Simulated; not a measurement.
The system is EuGe3Ir, space group I4mm.

```
Eu Ge Ir
1.0
    -2.23615    2.23615    5.06737
     4.47231   -4.47231   10.13475
     2.23615    2.23615   -5.06737
Eu Ge Ir
2 6 2
Direct
  0.00035 0.00018 0.00000
  0.00035 0.50018 0.00000
  0.24508 0.37254 0.50000
  0.24508 0.87254 0.50000
  0.74508 0.12254 0.50000
  0.74508 0.62254 0.50000
  0.58438 0.29219 0.00000
  0.58438 0.79219 0.00000
  0.34772 0.17386 0.00000
  0.34772 0.67386 0.00000
```

Computed with an electronic-structure code: PBEsol with U = 6 eV on Eu f; plane-wave spin-polarised DFT, collinear, default PAW files, self-consistent single point. Run with cutoff 420 eV, 12×6×12 k-mesh, Fermi-Dirac occupations, smearing width 0.1 eV, search for lower states off, initial order antiferro q=(0,1/2,0) +-, supercell matrix ([1, 0, 0], [0, 2, 0], [0, 0, 1]), start orbitals atoms, PAW set soft 2, starting moments 7 -7 0 0 0 0 0 0 0 0 μB. Functional: PBEsol with U = 6 eV on Eu f. The cell is a computed entry of a database, at its computed volume; whether it is the phase that this substance takes at low temperature was not checked, so the results belong to this structure alone. The program's own search for lower states was off in the run that this rests on. The 4f shell is half filled, so it carries no orbital moment to first order.

Question: Give the site moment at this level of theory.

By Hund's rule a half-filled 4f shell holds seven parallel spins, so Eu carries about 7 μB. Opposed moments of equal size cancel, so the cell has no net moment. Symmetry leaves 5 kinds of site among the 10 atoms, and equivalent atoms carry values of equal size. Of the site moment by atom, the largest in size is 6.91 μB, on Eu1.

Site moment by atom:

```csv
atom,site moment (μB)
Eu1,6.91
Eu2,-6.91
Ge3,0.00
Ge4,0.00
Ge5,0.00
Ge6,0.00
Ge7,0.00
Ge8,0.00
Ir9,0.00
Ir10,0.00
```

Run time: 4.6 min on 4 threads of Arm Neoverse V2, shared host (SCF, PBEsol+U, spin-polarised, EuGe3Ir, 10 atoms, k-mesh 12×6×12, cutoff 420 eV).

[Logs and program files are shortened in this print: banners, set-up blocks, solver, clock and traceback lines can be left out without a mark of their own.]

[Logs are printed without paths, hosts, clocks, repeated set-up lines and the standing remarks that a program may print on its own settings, such as how far it seeks lower states.]

[Hosts, paths, dates, database ids (printed as entryN), source tags and the programs' standing remarks are cut or masked in the printed files.]

[Where a cell is said to come from a database of computed structures, the database is the Materials Project.]
